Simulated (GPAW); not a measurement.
# Bilayer T-ZrS2: surface electronic structure

How far below the vacuum do the levels of bilayer T-ZrS2 lie, and where along the normal do they sit?

Program: GPAW 26.7.0. Level of theory: DFT, PBEsol, PAW datasets of GPAW, plane waves, scalar-relativistic. Results are calculated unless marked as measured.

### Step 1. Starting point

The cell holds 6 atoms: 4 S and 2 Zr. Cell: a = 3.630 Å, b = 3.630 Å, c = 23.766 Å, α = 90.0°, β = 90.0°, γ = 120.0°. It derives from ZrS2. How the cell was made: sheets cut from a layered crystal; 2 sheets. Regions: L1, 1 atom (1 S); L2, 1 atom (1 Zr); L3, 1 atom (1 S); rest, 3 atoms (2 S and 1 Zr). Vacuum lies along c.

Structure file:

```xyz
6
Lattice="3.6300 0.0000 0.0000 -1.8150 3.1437 0.0000 0.0000 0.0000 23.7656" Properties=species:S:1:pos:R:3
S     0.0000    2.0958   16.2656
Zr    0.0000    0.0000   14.8078
S     1.8150    1.0479   13.3500
S     0.0000    2.0958   10.4156
Zr    0.0000    0.0000    8.9578
S     1.8150    1.0479    7.5000
```

### Step 2. Relaxation

The cut or typed positions aren't at rest, and spectra shift with geometry, so the relaxation comes first.

Input file run.py:

```python
import json
import numpy as np
from ase import Atoms
from ase.parallel import paropen
from gpaw import GPAW, PW, FermiDirac, Mixer, MixerDif, setup_paths
from ase.constraints import FixAtoms
from ase.optimize import BFGS

setup_paths.insert(0, '.')
atoms = Atoms(['S', 'Zr', 'S', 'S', 'Zr', 'S'],
              cell=[[3.629999, 0.0, 0.0], [-1.815, 3.143671, 0.0], [0.0, 0.0, 23.76564]],
              scaled_positions=[[0.333333, 0.666667, 0.684418], [0.0, 0.0, 0.623077], [0.666667, 0.333333, 0.561735], [0.333333, 0.666667, 0.438265], [0.0, 0.0, 0.376923], [0.666667, 0.333333, 0.315582]],
              pbc=(True, True, True))
params = dict(mode=PW(420),
              xc='PBEsol',
              kpts={'size': (6, 6, 1), 'gamma': True},
              occupations=FermiDirac(0.02),
              nbands=-8,
              maxiter=200,
              txt='gs.txt',
              mixer=Mixer(0.05, 8, 80))
atoms.calc = calc = GPAW(**params)
opt = BFGS(atoms, trajectory='relax.traj', logfile='relax.log')
done = opt.run(fmax=0.03, steps=45)
atoms.get_potential_energy()
ef = calc.get_fermi_level()
nk, ns = len(calc.get_ibz_k_points()), calc.get_number_of_spins()
out = dict(free=atoms.get_potential_energy(force_consistent=True), ef=ef, nel=calc.get_number_of_electrons(), cell=atoms.cell[:], frac=atoms.get_scaled_positions(wrap=False),
           eig=[[calc.get_eigenvalues(k, s) for k in range(nk)] for s in range(ns)], forces=atoms.get_forces(apply_constraint=False), done=bool(done))
out['v'] = calc.get_electrostatic_potential().mean(axis=(0, 1))
with paropen('out.json', 'w') as f:
    json.dump(out, f, default=lambda a: a.tolist())
```

Run with:

```bash
gpaw-setup -f PBEsol S > setup.log
gpaw-setup -f PBEsol Zr > setup.log
OMP_NUM_THREADS=1 mpirun -n 4 gpaw python run.py > run.log
```

Numbers of over 12 decimals in the logs are rounded to 6 here.

The log of the run:

```text
__  _  _
 | _ |_)|_||  |
 |__||  | ||/\| - 26.7.0

units:  Angstrom and eV
cores:  4
OpenMP: True

Versions:

Paths:

Git-hashes:

OMP_NUM_THREADS: 1

Environment variables:
  GPAW_CPUPY:          False
  GPAW_DEBUG:          False
  GPAW_MPI_BACKEND:    cgpaw
  GPAW_MPI_OPTIONS:    None
  GPAW_NO_C_EXTENSION: False
  GPAW_NO_GPU_MPI:     False
  GPAW_TRACE:          False
  GPAW_USE_GPUS:       False

Input parameters:
  mode=PW(ecut=420.0),
  kpts=MonkhorstPack(size=(6, 6, 1), gamma=True),
  maxiter=200,
  mixer=Pulay(name='pulay', nmaxold=8, beta=0.05, weight=80, sigma=0.015, g_ss=None),
  nbands=-8,
  occupations=Occupations(name='fermi-dirac', width=0.02, fixmagmom=False),
  xc=XC(name='PBEsol')

Diagonalizing LCAO Hamiltonian
Converting LCAO to pw mode

         S

       Zr
            S

         S

       Zr
            S

Atoms  # Å, Bohr magnetons
|   | symbol |         x |        y |         z |    initial magnetic moments |
|---|--------|-----------|----------|-----------|-----------------------------|
| 0 |      S | -0.000002 | 2.095782 | 16.265632 | ( 0.0000,  0.0000,  0.0000) |
| 1 |     Zr |  0.000000 | 0.000000 | 14.807824 | ( 0.0000,  0.0000,  0.0000) |
| 2 |      S |  1.815001 | 1.047889 | 13.349992 | ( 0.0000,  0.0000,  0.0000) |
| 3 |      S | -0.000002 | 2.095782 | 10.415648 | ( 0.0000,  0.0000,  0.0000) |
| 4 |     Zr |  0.000000 | 0.000000 |  8.957816 | ( 0.0000,  0.0000,  0.0000) |
| 5 |      S |  1.815001 | 1.047889 |  7.500008 | ( 0.0000,  0.0000,  0.0000) |

Unit cell  # Å
| periodic |         x |        y |         z |   lengths |     angles |
|----------|-----------|----------|-----------|-----------|------------|
|      yes |  3.629999 | 0.000000 |  0.000000 |  3.629999 |  90.000000 |
|      yes | -1.815000 | 3.143671 |  0.000000 |  3.629999 |  90.000000 |
|      yes |  0.000000 | 0.000000 | 23.765640 | 23.765640 | 120.000010 |

Number of symmetries: 2
Symmetry operations  # r_c * U_cc + t_c -> r_c
|   | kind |            matrix            |
|---|------|------------------------------|
| 0 |  E   |  1, 0, 0,  0, 1, 0,  0, 0, 1 |
| 1 |  i   | -1, 0, 0,  0,-1, 0,  0, 0,-1 |

BZ-sampling:
  Number of BZ points: 36
  Number of IBZ points: 20

  Monkhorst-Pack size: [6, 6, 1]
  Monkhorst-Pack shift: [0.083333, 0.083333, 0.0]

K-points  # in reciprocal-cell coordinates
|     |                                coordinates |     weight |
|-----|--------------------------------------------|------------|
|   0 | (  0.00000000,   0.00000000,   0.00000000) | 0.02777778 |
|   1 | (  0.00000000,   0.16666667,   0.00000000) | 0.05555556 |
|   2 | (  0.00000000,   0.33333333,   0.00000000) | 0.05555556 |
|   3 | (  0.00000000,   0.50000000,   0.00000000) | 0.02777778 |
|   4 | (  0.16666667,  -0.33333333,   0.00000000) | 0.05555556 |
|   5 | (  0.16666667,  -0.16666667,   0.00000000) | 0.05555556 |
|   6 | (  0.16666667,   0.00000000,   0.00000000) | 0.05555556 |
|   7 | (  0.16666667,   0.16666667,   0.00000000) | 0.05555556 |
|   8 | (  0.16666667,   0.33333333,   0.00000000) | 0.05555556 |
|   9 | (  0.16666667,   0.50000000,   0.00000000) | 0.05555556 |
| ... |                                            |            |
|  19 | (  0.50000000,   0.50000000,   0.00000000) | 0.02777778 |

Plane wave coefficients: 5358
Cutoff: 420.0 eV

Spin-components: 1 (collinear spins)
Bands:           32
Projectors:      32
Spin-degeneracy: 2
Datatype:        complex128

  Storage: CPU
  Wave functions: 53_401_600 bytes (13_350_400 per core)
  Projectors: 43_388_800 bytes (10_847_200 per core)

Parallelization:
  kpt:    4
  domain: 1
  band:   1

Density:
  Valence electrons: 48.0
  Components: 1
  Grid points: [ 18  18 120]
  Charge: 0.0  # |e|

Potential:
  Grid points: [ 18  18 120]

species:
  S:
    name:    Sulfur
    Z:       16.0
    valence: 6
    core:    10
    charge:  0.0  # [|e|]
    compensation charges:
      type: gauss
      rc: 0.24  # [Å]
      lmax: 2
    cutoffs:
      filter: 1.77  # [Å]
      core: 1.66  # [Å]
    projectors
    | kind |    occ | energy [eV] | rcut [Å] |
    |------|--------|-------------|----------|
    |   3s |  2.000 |     -17.192 |    0.974 |
    |   3p |  4.000 |      -6.978 |    0.979 |
    |    s |        |      10.020 |    0.974 |
    |    p |        |      20.234 |    0.979 |
    |    d |        |       0.000 |    0.900 |

    Using partial waves for S as LCAO basis

  Zr:
    name:    Zirconium
    Z:       40.0
    valence: 12
    core:    28
    charge:  0.0  # [|e|]
    compensation charges:
      type: gauss
      rc: 0.40  # [Å]
      lmax: 2
    cutoffs:
      filter: 2.39  # [Å]
      core: 1.59  # [Å]
    projectors
    | kind |    occ | energy [eV] | rcut [Å] |
    |------|--------|-------------|----------|
    |   4s |  2.000 |     -54.429 |    1.323 |
    |   5s |  2.000 |      -4.463 |    1.323 |
    |   4p |  6.000 |     -32.434 |    1.334 |
    |   5p |  0.000 |      -1.454 |    1.334 |
    |   4d |  2.000 |      -3.613 |    1.244 |
    |    d |        |      23.598 |    1.244 |

    Using partial waves for Zr as LCAO basis

Reference energy: -239036.499080  # eV

eigensolver:
  PPCG
  Converge bands: occupied
  niter=2

density mixing:
  Pulay-Mixer
  Linear mixing parameters: 0.05
  Old densities: 8
  Fourier metric: weight=80, sigma=0.015

occupation numbers:
  Fermi-Dirac:
    width: 0.0200  # eV

poisson solver:
  ecut: 3360.0  # eV

xc functional:
  name: PBEsol with 2 nearest neighbor stencil

Initialization done in: 4.689 s

convergence criteria:
- Maximum [total energy] change in last 3 cyles: 0.0005 eV / valence electron
- Maximum integral of absolute [dens]ity change: 0.0001 electrons / valence electron
- Maximum integral of absolute [eigenst]ate change: 4e-08 eV^2 / valence electron
maximum number of iterations: 200

SCF iterations
|iter     |     time |      energy | eigst |  dens |
|---------|----------|-------------|-------|-------|
|iter:   1|       0s |  -44.008209 | +0.35 |       |
|iter:   2|       2s |  -43.761645 | -1.29 | -1.05 |
|iter:   3|       4s |  -42.784569 | -1.00 | -1.10 |
|iter:   4|       6s |  -42.690853 | -2.02 | -1.38 |
|iter:   5|       8s |  -42.647894 | -2.03 | -1.48 |
|iter:   6|       9s |  -42.662140 | -2.43 | -1.72 |
|iter:   7|      11s |  -42.645355c| -2.64 | -1.83 |
|iter:   8|      13s |  -42.645570c| -3.90 | -2.74 |
|iter:   9|      15s |  -42.645381c| -4.51 | -2.88 |
|iter:  10|      17s |  -42.645299c| -4.83 | -3.10 |
|iter:  11|      19s |  -42.645280c| -5.27 | -3.34 |
|iter:  12|      20s |  -42.645278c| -6.61 | -3.63 |
[...]
Forces  # eV/Ang
|        x |        y |        z |
|----------|----------|----------|
|  0.00001 |  0.00001 | -0.12117 |  # S    0
| -0.00000 | -0.00000 |  0.02062 |  # Zr   1
| -0.00001 | -0.00001 |  0.10036 |  # S    2
|  0.00001 |  0.00001 | -0.10036 |  # S    3
|  0.00000 |  0.00000 | -0.02062 |  # Zr   4
| -0.00001 | -0.00001 |  0.12117 |  # S    5

Force computation time: 0.252  # s

         S

       Zr
            S

         S

       Zr
            S

Atoms  # Å, Bohr magnetons
|   | symbol |         x |         y |         z |    initial magnetic moments |
|---|--------|-----------|-----------|-----------|-----------------------------|
| 0 |      S |  0.000003 |  2.095789 | 16.196085 | ( 0.0000,  0.0000,  0.0000) |
| 1 |     Zr | -0.000000 | -0.000000 | 14.820630 | ( 0.0000,  0.0000,  0.0000) |
| 2 |      S |  1.814993 |  1.047884 | 13.409680 | ( 0.0000,  0.0000,  0.0000) |
| 3 |      S |  0.000006 |  2.095787 | 10.355960 | ( 0.0000,  0.0000,  0.0000) |
| 4 |     Zr |  0.000000 |  0.000000 |  8.945010 | ( 0.0000,  0.0000,  0.0000) |
| 5 |      S |  1.814996 |  1.047882 |  7.569555 | ( 0.0000,  0.0000,  0.0000) |

Unit cell  # Å
| periodic |         x |        y |         z |   lengths |     angles |
|----------|-----------|----------|-----------|-----------|------------|
|      yes |  3.629999 | 0.000000 |  0.000000 |  3.629999 |  90.000000 |
|      yes | -1.815000 | 3.143671 |  0.000000 |  3.629999 |  90.000000 |
|      yes |  0.000000 | 0.000000 | 23.765640 | 23.765640 | 120.000010 |

Initialization done in: 0.554 s

convergence criteria:
- Maximum [total energy] change in last 3 cyles: 0.0005 eV / valence electron
- Maximum integral of absolute [dens]ity change: 0.0001 electrons / valence electron
- Maximum integral of absolute [eigenst]ate change: 4e-08 eV^2 / valence electron
maximum number of iterations: 200

SCF iterations
|iter     |     time |      energy | eigst |  dens |
|---------|----------|-------------|-------|-------|
|iter:   1|      43s |  -43.430022 | -0.78 |       |
|iter:   2|      45s |  -43.050854 | -1.92 | -1.53 |
|iter:   3|      47s |  -42.764618 | -1.48 | -1.69 |
|iter:   4|      49s |  -42.692723 | -2.78 | -1.95 |
|iter:   5|      50s |  -42.605413 | -2.28 | -2.13 |
|iter:   6|      52s |  -42.587149 | -2.41 | -2.18 |
|iter:   7|      54s |  -42.584942c| -2.93 | -2.16 |
|iter:   8|      56s |  -42.576461c| -2.91 | -2.20 |
[...]
|iter:  13|      65s |  -42.574911c| -6.55 | -3.85 |
|iter:  14|      67s |  -42.574911c| -7.61c| -4.33c|

Converged in 14 steps
SCF loop duration: 25.555 s (1.825 s/step)
Energy contributions relative to reference atoms: (reference = -239036.499080)

Energy contributions:
  Kinetic:          47.731869
  Coulomb:         -51.953915
  Zero:              0.516733
  External:          0.000000
  Xc:              -38.869598
  Entropy:          -0.000000
  Spinorbit:         0.000000
  ----------------------------
  Free energy:     -42.574911
  Extrapolated:    -42.574911

dipole moment: (-0.000022, -0.000039, -0.000292)  # |e|*Ang

Fermi level: -0.032
Eigenvalues  # (at kpt = [0.000, 0.000, 0.000])
| band index |      eig [eV] | occ [0-2] |
|------------|---------------|-----------|
[...]
|        ... |               |           |
[...]
Gap: 1.123 eV
Transition (v -> c):
  (s=0, k=0, n=23, [0.00, 0.00, 0.00]) -> (s=0, k=16, n=24, [0.50, 0.00, 0.00])
Direct/indirect transitions are different
Direct gap: 1.584 eV
Transition at: (s=0, k=0, n=23, [0.00, 0.00, 0.00])

Forces  # eV/Ang
|        x |        y |        z |
|----------|----------|----------|
| -0.00004 | -0.00005 |  0.77884 |  # S    0
| -0.00000 |  0.00001 | -0.28001 |  # Zr   1
|  0.00004 |  0.00004 | -0.49487 |  # S    2
| -0.00004 | -0.00004 |  0.49487 |  # S    3
|  0.00000 | -0.00001 |  0.28001 |  # Zr   4
|  0.00004 |  0.00005 | -0.77884 |  # S    5

Force computation time: 0.256  # s

         S

       Zr
            S

         S

       Zr
            S

Atoms  # Å, Bohr magnetons
|   | symbol |         x |         y |         z |    initial magnetic moments |
|---|--------|-----------|-----------|-----------|-----------------------------|
| 0 |      S | -0.000001 |  2.095783 | 16.254268 | ( 0.0000,  0.0000,  0.0000) |
| 1 |     Zr | -0.000000 | -0.000000 | 14.809684 | ( 0.0000,  0.0000,  0.0000) |
| 2 |      S |  1.815000 |  1.047888 | 13.360205 | ( 0.0000,  0.0000,  0.0000) |
| 3 |      S | -0.000001 |  2.095783 | 10.405435 | ( 0.0000,  0.0000,  0.0000) |
| 4 |     Zr |  0.000000 |  0.000000 |  8.955956 | ( 0.0000,  0.0000,  0.0000) |
| 5 |      S |  1.815000 |  1.047888 |  7.511372 | ( 0.0000,  0.0000,  0.0000) |

Unit cell  # Å
| periodic |         x |        y |         z |   lengths |     angles |
|----------|-----------|----------|-----------|-----------|------------|
|      yes |  3.629999 | 0.000000 |  0.000000 |  3.629999 |  90.000000 |
|      yes | -1.815000 | 3.143671 |  0.000000 |  3.629999 |  90.000000 |
|      yes |  0.000000 | 0.000000 | 23.765640 | 23.765640 | 120.000010 |

Initialization done in: 0.523 s

convergence criteria:
- Maximum [total energy] change in last 3 cyles: 0.0005 eV / valence electron
- Maximum integral of absolute [dens]ity change: 0.0001 electrons / valence electron
- Maximum integral of absolute [eigenst]ate change: 4e-08 eV^2 / valence electron
maximum number of iterations: 200

SCF iterations
|iter     |     time |      energy | eigst |  dens |
|---------|----------|-------------|-------|-------|
|iter:   1|      69s |  -43.226691 | -0.89 |       |
|iter:   2|      71s |  -42.966819 | -2.12 | -1.61 |
|iter:   3|      73s |  -42.790051 | -1.72 | -1.78 |
|iter:   4|      75s |  -42.697062 | -2.47 | -2.00 |
|iter:   5|      77s |  -42.675710 | -3.15 | -2.33 |
|iter:   6|      78s |  -42.655767 | -2.80 | -2.32 |
|iter:   7|      80s |  -42.654146c| -3.02 | -2.40 |
|iter:   8|      82s |  -42.648146c| -3.21 | -2.37 |
|iter:   9|      84s |  -42.648059c| -3.99 | -2.97 |
|iter:  10|      85s |  -42.648116c| -4.59 | -3.03 |
|iter:  11|      87s |  -42.647876c| -4.55 | -3.12 |
|iter:  12|      89s |  -42.647878c| -6.27 | -3.84 |
|iter:  13|      91s |  -42.647875c| -6.68 | -3.92 |
|iter:  14|      93s |  -42.647875c| -7.60c| -4.45c|

Converged in 14 steps
SCF loop duration: 24.601 s (1.757 s/step)
Energy contributions relative to reference atoms: (reference = -239036.499080)

Energy contributions:
  Kinetic:          37.819940
  Coulomb:         -44.038651
  Zero:              0.539296
  External:          0.000000
  Xc:              -36.968461
  Entropy:          -0.000000
  Spinorbit:         0.000000
  ----------------------------
  Free energy:     -42.647875
  Extrapolated:    -42.647875

dipole moment: (0.000050, 0.000086, 0.000651)  # |e|*Ang

Fermi level: -0.257
Eigenvalues  # (at kpt = [0.000, 0.000, 0.000])
| band index |      eig [eV] | occ [0-2] |
|------------|---------------|-----------|
[...]
|        ... |               |           |
[...]
|         24 |         0.887 |     0.000 |
|         25 |         0.887 |     0.000 |
|         26 |         0.906 |     0.000 |
|         27 |         0.907 |     0.000 |
|         28 |         1.759 |     0.000 |
|         29 |         1.991 |     0.000 |
|         30 |         4.467 |     0.000 |
|         31 |         4.467 |     0.000 |

Gap: 0.949 eV
Transition (v -> c):
  (s=0, k=0, n=23, [0.00, 0.00, 0.00]) -> (s=0, k=19, n=24, [0.50, 0.50, 0.00])
Direct/indirect transitions are different
Direct gap: 1.575 eV
Transition at: (s=0, k=0, n=23, [0.00, 0.00, 0.00])

Forces  # eV/Ang
|        x |        y |        z |
|----------|----------|----------|
|  0.00001 |  0.00000 |  0.01253 |  # S    0
| -0.00000 |  0.00000 | -0.01372 |  # Zr   1
| -0.00000 | -0.00000 |  0.00313 |  # S    2
|  0.00000 |  0.00000 | -0.00313 |  # S    3
|  0.00000 | -0.00000 |  0.01372 |  # Zr   4
| -0.00001 | -0.00000 | -0.01253 |  # S    5

Force computation time: 0.261  # s
```

The job ended after 1.7 min (4 MPI ranks of Intel Xeon Platinum 8259CL at 2.50GHz (Skylake/Cascade Lake), shared host; 6.8 min of CPU time).

Step by step:

```tsv
step	energy less that of the first step (eV)	largest force (eV/Å)
1	0.0000	0.1152
2	-0.0007	0.1212
3	0.0704	0.7788
4	-0.0026	0.0137
```

The atoms that moved most (Å):

```tsv
atom	dx	dy	dz	length
S1	0.000	0.000	-0.011	0.011
S6	0.000	0.000	0.011	0.011
S3	0.000	0.000	0.010	0.010
S4	0.000	0.000	-0.010	0.010
```

Final coordinates:

```xyz
6
Lattice="3.6300 0.0000 0.0000 -1.8150 3.1437 0.0000 0.0000 0.0000 23.7656" Properties=species:S:1:pos:R:3
S     0.0000    2.0958   16.2543
Zr    0.0000    0.0000   14.8097
S     1.8150    1.0479   13.3602
S     0.0000    2.0958   10.4054
Zr    0.0000    0.0000    8.9560
S     1.8150    1.0479    7.5114
```

A gap read on the k-mesh alone can miss the band edges.

Numbers from this step:

| Property | Result |
| --- | --- |
| free energy | -42.65 eV |
| Fermi energy | -0.2575 eV |
| gap on the k-mesh | 0.9493 eV |
| ionisation potential, upper face | 6.352 eV |
| upper vacuum level less the lowest empty level (Kohn–Sham affinity) | 5.402 eV |
| ionisation potential, lower face | 6.352 eV |

The relaxation ends 0.4 meV an atom lower, with a reported largest force of 0.014 eV/Å.

(Part 1 of 2 ends here.)

[Logs are printed without paths, hosts, clocks, repeated set-up lines and the standing remarks that a program may print on its own settings, such as how far it seeks lower states.]

[Hosts, paths, dates, database ids (printed as entryN), source tags and the programs' standing remarks are cut or masked in the printed files.]

[Maps of the electrostatic potential energy from the unnamed code leave out the sawtooth potential of an applied field or a dipole correction, so their vacuum need not be flat; work functions include it.]
